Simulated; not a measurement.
## CdH2SO (model structure): what the settings do to the optical spectrum

Aim: to see which settings the spectrum of CdH2SO (model structure) depends on, and what each costs. The cell was made here by substitution or stacking, whether or not such a phase is known.

Program: an electronic-structure code. Level of theory: DFT, PBE, plane-wave PAW, default files, scalar-relativistic, independent-particle optical response without local fields. Results are calculated unless marked as measured.

### Step 1. Set-up

The cell holds 5 atoms: 1 Cd, 1 S, 1 O and 2 H. Cell: a = 3.881 Å, b = 3.881 Å, c = 33.006 Å, α = 90.0°, β = 90.0°, γ = 120.0°. The O of the upper face replaced by S in a single layer of CdH2O2. Vacuum lies along c. The height across the vacuum is the one that the program set for its solve, not the one typed.

### Step 2. Relaxation

Spectra hang on bond lengths, so the cell is first brought to its minimum.

This step: DFT, PBE, plane-wave PAW, default files, scalar-relativistic, relaxation.

input.yaml reads:

```yaml
crystal:
  lattice:
    - [3.88059981, 0.0, 0.0]
    - [-1.9402999, 3.36069802, 0.0]
    - [0.0, 0.0, 20.16976015]
  atoms:
    - { symbol: Cd, position: [0.33333333, 0.66666667, 0.5] }
    - { symbol: S, position: [0.0, 0.0, 0.56114356] }
    - { symbol: O, position: [0.66666667, 0.33333333, 0.43885644] }
    - { symbol: H, position: [0.0, 0.0, 0.61410086] }
    - { symbol: H, position: [0.66666667, 0.33333333, 0.38589914] }
  periodic: [true, true, false]
kpoints:
  mp_grid: { grid: [8, 8, 1] }
scf:
  occupations: { method: fermi_dirac, width: 0.05 }
hamiltonian:
  xc: pbe
  pseudopotentials: { kind: paw }
output:
  forces: true
  stress: true
relax:
  f_tol: 0.02
  max_steps: 50
  cell: {}
```

Started as:

```bash
$ dft run input.yaml --threads 4 --pin off --max-ram 8192MiB --backend cpu --events-out ev --progress --plain --runs-dir out
```

Numbers of over 12 decimals in the logs are rounded to 6 here.

Output:

```text
[...]
cell:  # Å, volume = 440.3219 Å³
    - [3.924880, -2.919690914590364e-9, 0]
    - [-1.962440, 3.399046, 0]
    - [0, 0, 33.005548]
  atoms:
    - { symbol: Cd, position: [0.333333, 0.666667, 0.299849] }
    - { symbol: S, position: [-5.921189473628625e-17, -3.592045902024541e-17, 0.339463] }
    - { symbol: O, position: [0.666667, 0.333333, 0.268765] }
    - { symbol: H, position: [-5.921189473628622e-17, -3.860871976443572e-17, 0.380366] }
    - { symbol: H, position: [0.666667, 0.333333, 0.239312] }
[key lines of the parts left out:]
SCF converged after 8 iterations
Free energy (F): -9756.067614 eV
Fermi energy:    -3.447072 eV
P = ½ c Tr σ = 0.0419 N/m
```

The job ended after 14 s (4 threads of Intel Xeon Platinum 8488C (Sapphire Rapids), shared host; peak memory 0.78 GiB; 50 s of CPU time).

With the open boundary the program solves in a cell lengthened to 33.0 Å along the normal; volumes below are of that cell.

Step by step:

| step | energy less that of the first step (eV) | largest force component (eV/Å) | volume (Å³) |
| --- | --- | --- | --- |
| 1 | 0.0000 | 15.3948 | 430.44 |
| 2 | -1.6065 | 5.1591 | 433.06 |
| 3 | -1.8948 | 2.1847 | 428.18 |
| 4 | -1.9709 | 0.2022 | 434.18 |
| 5 | -1.9744 | 0.0490 | 437.42 |
| 6 | -1.9743 | 0.0345 | 439.36 |
| 7 | -1.9741 | 0.0117 | 440.32 |
| 8* | -1.9775 | 0.0117 | 440.32 |

Relaxation steps marked * repeat the geometry before them on a plane-wave basis chosen anew for their cell, so energy and pressure can jump there.

The run keeps the 6 symmetry operations that it works with, so distortions that break them were not tested.

| cell as run | before | after | change |
| --- | --- | --- | --- |
| a (Å) | 3.881 | 3.925 | +1.1 % |
| b (Å) | 3.881 | 3.925 | +1.1 % |

The atoms that moved most (Å, along periodic axes as changes of fractional coordinates times the final cell, across vacuum about the mean position):

| atom | dx | dy | dz | length |
| --- | --- | --- | --- | --- |
| Cd1 | 0.000 | 0.000 | -0.188 | 0.188 |
| H4 | 0.000 | 0.000 | 0.168 | 0.168 |
| H5 | 0.000 | 0.000 | 0.115 | 0.115 |
| S2 | 0.000 | 0.000 | -0.114 | 0.114 |
| O3 | 0.000 | 0.000 | 0.019 | 0.019 |

The relaxation ends with a largest force component of 0.012 eV/Å.

### Step 3. Spectrum

With the density converged, the vertical transitions are summed over the zone.

This step: DFT, PBE, plane-wave PAW, default files, scalar-relativistic, independent-particle optical response without local fields.

input.yaml reads:

```yaml
crystal:
  lattice:
    - [3.9248797561, -2.9e-09, 0.0]
    - [-1.9624398755, 3.3990455771, 0.0]
    - [0.0, 0.0, 33.0055479164]
  atoms:
    - { symbol: Cd, position: [0.3333333333, 0.6666666667, 0.2998494674] }
    - { symbol: S, position: [0.0, 0.0, 0.3394626511] }
    - { symbol: O, position: [0.6666666667, 0.3333333333, 0.268765201] }
    - { symbol: H, position: [0.0, 0.0, 0.3803656861] }
    - { symbol: H, position: [0.6666666667, 0.3333333333, 0.2393122827] }
  periodic: [true, true, false]
kpoints:
  mp_grid: { grid: [8, 8, 1] }
scf:
  occupations: { method: fixed }
hamiltonian:
  xc: pbe
  pseudopotentials: { kind: paw }
output:
  optics:
    e_range: [0, 15]
    de: 0.05
    sigma: 0.1
    nscf_kmesh: { grid: [12, 12, 1] }
    bands: { spectra_wanted_up_to: 15 }
```

Output:

```text
[...]
Crystal: 5 atoms, lattice volume = 440.322 Å³
Basis set: ecut = 420 eV, 8715 PW (Γ)
Bands: 22, of which v1, the nominal top of the filled ones, is band 17 counted from 1 (16 counted from 0)
[...]
k-points: 10 of 64 (time reversal used)
[...]
SCF 1 converged in 12 iterations: F = -9756.067914 eV  dr2 = 6.73e-12
[...]
SCF converged after 12 iterations
Free energy (F): -9756.067914 eV
[...]
Fermi energy:    -4.249708 eV
[...]
(head of the table of spectra)
# eps_inf(xx yy zz) = 1.578007 1.578007 1.469097
# eps_inf_bands = all
# eps_inf_summed_bands(xx yy zz) = 1.552185 1.552185 1.445741
# eps_inf_completed(xx yy zz) = 1.578007 1.578007 1.469097
# k_sum = mesh_cells
# eps2_relative_error = 0.0011
# eps_inf_relative_error = 0.0052
# f_sum_n_eff(xx yy zz) = 13.550868 13.550868 14.774609 of n_electrons = 34.000000
# f_sum_n_eff_momentum_only(xx yy zz) = 13.416839 13.416839 14.623356
# n_bands = 95
# n_bands_set_by = photon_energy
# valid_up_to_ev = 19.846726
# evaluated_top_ev = 124.300000
# all_electron_strengths = true
# band_completion = completed
# lanczos_steps = 6
# wanted_up_to_ev = 15.000000
# change_inside_cells = 0.0002 (estimated)
```

The job ended after 38 s (4 threads; peak memory 1.6 GiB; 2.4 min of CPU time).

This step gave:

```
static polarisability along x                         : 1.518 Å
onset (0.5 % absorbance, or the direct gap if higher) : 2.976 eV
strongest absorbance peak                             : 6.041 eV
peak absorbance                                       : 10.84 %
least direct gap on the mesh                          : 1.531 eV
bands summed                                          : 95
spectra valid up to                                   : 19.85 eV
program's estimate of the k-sum error in Im epsilon   : 0.11 %
electrons in the f-sum                                : 13.55
```

The absorbance of the free sheet, E ∥ x or y has structure finer than the step of the table below, so its rows give means over 0.5 eV, whole bins alone (the curve runs from 0 to 15 eV). Peaks (eV: height): 6.05: 10.8, 7.90: 7.79, 8.45: 9.64, 11.05: 6.87, 12.05: 6.64, 13.55: 6.22.

Table of absorbance of the free sheet, E ∥ x or y by photon energy; means over each step:

photon energy (eV), absorbance of the free sheet, E ∥ x or y (%) and a bar:
```
      1.0        0.0 
      1.5        0.1 
      2.0        0.3 #
      2.5        0.3 #
      3.0        0.9 ###
      3.5        2.1 #######
      4.0        2.0 #######
      4.5        2.7 #########
      5.0        6.0 ####################
      5.5        6.1 ####################
      6.0        9.1 ##############################
      6.5        7.4 ########################
      7.0        6.5 #####################
      7.5        5.8 ###################
      8.0        6.7 ######################
      8.5        8.9 #############################
      9.0        7.7 #########################
      9.5        6.5 ######################
     10.0        4.7 ###############
     10.5        5.5 ##################
     11.0        6.3 #####################
     11.5        5.2 #################
     12.0        5.8 ###################
     12.5        4.9 ################
     13.0        4.7 ################
     13.5        5.5 ##################
     14.0        3.8 ############
     14.5        4.4 ###############
```

### Step 4. Coarser mesh, 6×6×1

The spectrum is a sum over the zone, so the mesh is the first thing to converge.

input.yaml, as its differences from that of step 3:

```diff
@@ -24,3 +24,3 @@
     sigma: 0.1
-    nscf_kmesh: { grid: [12, 12, 1] }
+    nscf_kmesh: { grid: [6, 6, 1] }
     bands: { spectra_wanted_up_to: 15 }
```

Output:

```text
[...]
Crystal: 5 atoms, lattice volume = 440.322 Å³
Basis set: ecut = 420 eV, 8715 PW (Γ)
Bands: 22, of which v1, the nominal top of the filled ones, is band 17 counted from 1 (16 counted from 0)
[...]
k-points: 10 of 64 (time reversal used)
[...]
SCF 1 converged in 12 iterations: F = -9756.067914 eV  dr2 = 6.73e-12
[...]
SCF converged after 12 iterations
Free energy (F): -9756.067914 eV
[...]
Fermi energy:    -4.249708 eV
[...]
(head of the table of spectra)
# eps_inf(xx yy zz) = 1.578010 1.578010 1.469085
# eps_inf_bands = all
# eps_inf_summed_bands(xx yy zz) = 1.552267 1.552267 1.445803
# eps_inf_completed(xx yy zz) = 1.578010 1.578010 1.469085
# k_sum = mesh_cells
# eps2_relative_error = 0.0012
# eps_inf_relative_error = 0.0055
# f_sum_n_eff(xx yy zz) = 13.562093 13.562093 14.783962 of n_electrons = 34.000000
# f_sum_n_eff_momentum_only(xx yy zz) = 13.422030 13.422030 14.630682
# n_bands = 95
# n_bands_set_by = photon_energy
# valid_up_to_ev = 19.846715
# evaluated_top_ev = 124.500000
# all_electron_strengths = true
# band_completion = completed
# lanczos_steps = 6
# wanted_up_to_ev = 15.000000
# change_inside_cells = 0.0004 (estimated)
```

The job ended after 19 s (4 threads; peak memory 1.4 GiB; 69 s of CPU time).

Read-outs, printed or worked out from the files:

| Property | Result |
| --- | --- |
| program's estimate of the k-sum error in Im epsilon | 0.12 % |
| electrons in the f-sum | 13.56 |

The absorbance of the free sheet has structure finer than the step of the table below, so its rows give means over 0.5 eV, whole bins alone (the curve runs from 0 to 15 eV). Peaks (eV: height): base run 6.05: 10.8, 7.90: 7.79, 8.45: 9.64, 11.05: 6.87, 12.05: 6.64, 13.55: 6.22; coarser mesh, 6×6×1 6.05: 10.8, 7.90: 7.79, 8.45: 9.64, 11.05: 6.87, 12.05: 6.64, 13.55: 6.23.

The runs together. Absorbance of the free sheet against photon energy; means over each step:

| photon energy (eV) | base run (%) | coarser mesh, 6×6×1 (%) |
| --- | --- | --- |
| 1.0 | 0 | 0 |
| 1.5 | 0.140 | 0.140 |
| 2.0 | 0.259 | 0.259 |
| 2.5 | 0.252 | 0.252 |
| 3.0 | 0.929 | 0.929 |
| 3.5 | 2.11 | 2.11 |
| 4.0 | 2.01 | 2.01 |
| 4.5 | 2.72 | 2.72 |
| 5.0 | 5.99 | 5.99 |
| 5.5 | 6.08 | 6.08 |
| 6.0 | 9.10 | 9.10 |
| 6.5 | 7.39 | 7.39 |
| 7.0 | 6.49 | 6.49 |
| 7.5 | 5.78 | 5.78 |
| 8.0 | 6.71 | 6.71 |
| 8.5 | 8.88 | 8.88 |
| 9.0 | 7.71 | 7.71 |
| 9.5 | 6.54 | 6.54 |
| 10.0 | 4.67 | 4.67 |
| 10.5 | 5.50 | 5.50 |
| 11.0 | 6.33 | 6.33 |
| 11.5 | 5.22 | 5.22 |
| 12.0 | 5.75 | 5.76 |
| 12.5 | 4.86 | 4.86 |
| 13.0 | 4.73 | 4.73 |
| 13.5 | 5.49 | 5.49 |
| 14.0 | 3.75 | 3.75 |
| 14.5 | 4.43 | 4.44 |

The static polarisability stays at 1.52 Å, the least direct gap stays at 1.53 eV, the onset stays at 2.98 eV and the strongest peak stays at 6.04 eV, in 49 % of the base run's time.

### Step 5. Functional PBEsol

The cell stays as it is, so only the potential changes with the functional.

This step: DFT, PBEsol, plane-wave PAW, default files, scalar-relativistic, independent-particle optical response without local fields.

input.yaml, as its differences from that of step 4:

```diff
@@ -17,3 +17,3 @@
 hamiltonian:
-  xc: pbe
+  xc: pbesol
   pseudopotentials: { kind: paw }
@@ -24,3 +24,3 @@
     sigma: 0.1
-    nscf_kmesh: { grid: [6, 6, 1] }
+    nscf_kmesh: { grid: [12, 12, 1] }
     bands: { spectra_wanted_up_to: 15 }
```

Output:

```text
[...]
Crystal: 5 atoms, lattice volume = 440.322 Å³
Basis set: ecut = 420 eV, 8715 PW (Γ)
Bands: 22, of which v1, the nominal top of the filled ones, is band 17 counted from 1 (16 counted from 0)
[...]
k-points: 10 of 64 (time reversal used)
[...]
SCF 1 converged in 11 iterations: F = -9661.348470 eV  dr2 = 8.38e-12
[...]
SCF converged after 11 iterations
Free energy (F): -9661.348470 eV
[...]
Fermi energy:    -4.225141 eV
[...]
(head of the table of spectra)
# eps_inf(xx yy zz) = 1.598353 1.598353 1.475524
# eps_inf_bands = all
# eps_inf_summed_bands(xx yy zz) = 1.572621 1.572621 1.452225
# eps_inf_completed(xx yy zz) = 1.598353 1.598353 1.475524
# k_sum = mesh_cells
# eps2_relative_error = 0.0011
# eps_inf_relative_error = 0.0052
# f_sum_n_eff(xx yy zz) = 13.638376 13.638376 14.839958 of n_electrons = 34.000000
# f_sum_n_eff_momentum_only(xx yy zz) = 13.499289 13.499289 14.675088
# n_bands = 95
# n_bands_set_by = photon_energy
# valid_up_to_ev = 19.825405
# evaluated_top_ev = 124.150000
# all_electron_strengths = true
# band_completion = completed
# lanczos_steps = 6
# wanted_up_to_ev = 15.000000
# change_inside_cells = 0.0002 (estimated)
```

Elapsed: 37 s, on 4 threads; peak memory 1.6 GiB.

This step gave:

* static polarisability along x: 1.572 Å
* onset (0.5 % absorbance, or the direct gap if higher): 2.964 eV
* strongest absorbance peak: 5.992 eV
* peak absorbance: 11.30 %
* least direct gap on the mesh: 1.488 eV
* spectra valid up to: 19.83 eV
* program's estimate of the k-sum error in Im epsilon: 0.11 %
* electrons in the f-sum: 13.64

The absorbance of the free sheet has structure finer than the step of the table below, so its rows give means over 0.5 eV, whole bins alone (the curve runs from 0 to 15 eV). Peaks (eV: height): base run 6.05: 10.8, 7.90: 7.79, 8.45: 9.64, 11.05: 6.87, 12.05: 6.64, 13.55: 6.22; functional PBEsol 6.00: 11.3, 7.85: 8.07, 8.40: 9.18, 11.05: 6.61, 12.00: 6.61, 13.20: 5.86.

The runs together. The absorbance of the free sheet by photon energy; means over each step:

| photon energy (eV) | base run (%) | functional PBEsol (%) |
| --- | --- | --- |
| 1.0 | 0 | 0 |
| 1.5 | 0.140 | 0.168 |
| 2.0 | 0.259 | 0.259 |
| 2.5 | 0.252 | 0.255 |
| 3.0 | 0.929 | 0.985 |
| 3.5 | 2.11 | 2.15 |
| 4.0 | 2.01 | 2.19 |
| 4.5 | 2.72 | 3.42 |
| 5.0 | 5.99 | 6.42 |
| 5.5 | 6.08 | 6.52 |
| 6.0 | 9.10 | 9.29 |
| 6.5 | 7.39 | 7.22 |
| 7.0 | 6.49 | 6.43 |
| 7.5 | 5.78 | 5.83 |
| 8.0 | 6.71 | 7.17 |
| 8.5 | 8.88 | 8.54 |
| 9.0 | 7.71 | 7.63 |
| 9.5 | 6.54 | 6.43 |
| 10.0 | 4.67 | 4.62 |
| 10.5 | 5.50 | 5.59 |
| 11.0 | 6.33 | 6.31 |
| 11.5 | 5.22 | 5.34 |
| 12.0 | 5.75 | 5.71 |
| 12.5 | 4.86 | 4.91 |
| 13.0 | 4.73 | 4.88 |
| 13.5 | 5.49 | 5.00 |
| 14.0 | 3.75 | 3.67 |
| 14.5 | 4.43 | 4.57 |

The static polarisability goes from 1.52 to 1.57 Å, the least direct gap goes from 1.53 to 1.49 eV, the onset goes from 2.98 to 2.96 eV and the strongest peak goes from 6.04 to 5.99 eV, at about the same cost.

### Step 6. The ladder

Times are for 4 threads of Intel Xeon Platinum 8488C (Sapphire Rapids), shared host. The series side by side:

| no. | run | static polarisability along x (Å) | least direct gap on the mesh (eV) | strongest absorbance peak (eV) | onset (0.5 % absorbance, or the direct gap if higher) (eV) | time | memory (GiB) |
| --- | --- | --- | --- | --- | --- | --- | --- |
| 1 | spectrum | 1.518 | 1.531 | 6.041 | 2.976 | 38 s | 1.6 |
| 2 | coarser mesh, 6×6×1 | 1.518 | 1.531 | 6.041 | 2.976 | 19 s | 1.4 |
| 3 | functional PBEsol | 1.572 | 1.488 | 5.992 | 2.964 | 37 s | 1.6 |

### Step 7. What came out

| Property | Result |
| --- | --- |
| static polarisability along x | 1.52 Å |
| onset (0.5 % absorbance, or the direct gap if higher) | 2.98 eV |
| strongest absorbance peak | 6.04 eV |
| peak absorbance | 10.8 % |

In words: The static polarisability moves most in “functional PBEsol” (+4 %). It changes by under 1 % in “coarser mesh, 6×6×1”. The absorbance passes 0.5 % only at 2.98 eV, 1.44 eV above the least direct gap: the lowest transitions are weak or forbidden for this polarisation, or few states take part. Across the runs of step 6 the static polarisability along x runs from 1.52 Å (spectrum) to 1.57 Å (functional PBEsol), while the wall time spans a factor of 2.0. Excitons and phonon-assisted transitions are missing, and so are local fields; PBE gaps are as a rule too small, which pulls the onset down and the polarisability up. In the base run ε includes the program's bounded estimate of what the bands above those summed add. In the base run the cell is 33.0 Å high, and the in-plane polarisability is (ε − 1) times that height over 4π; a run in another cell uses its own height.

[Logs are printed without paths, hosts, clocks, repeated set-up lines and the standing remarks that a program may print on its own settings, such as how far it seeks lower states.]

[Hosts, paths, dates, database ids (printed as entryN), source tags and the programs' standing remarks are cut or masked in the printed files.]
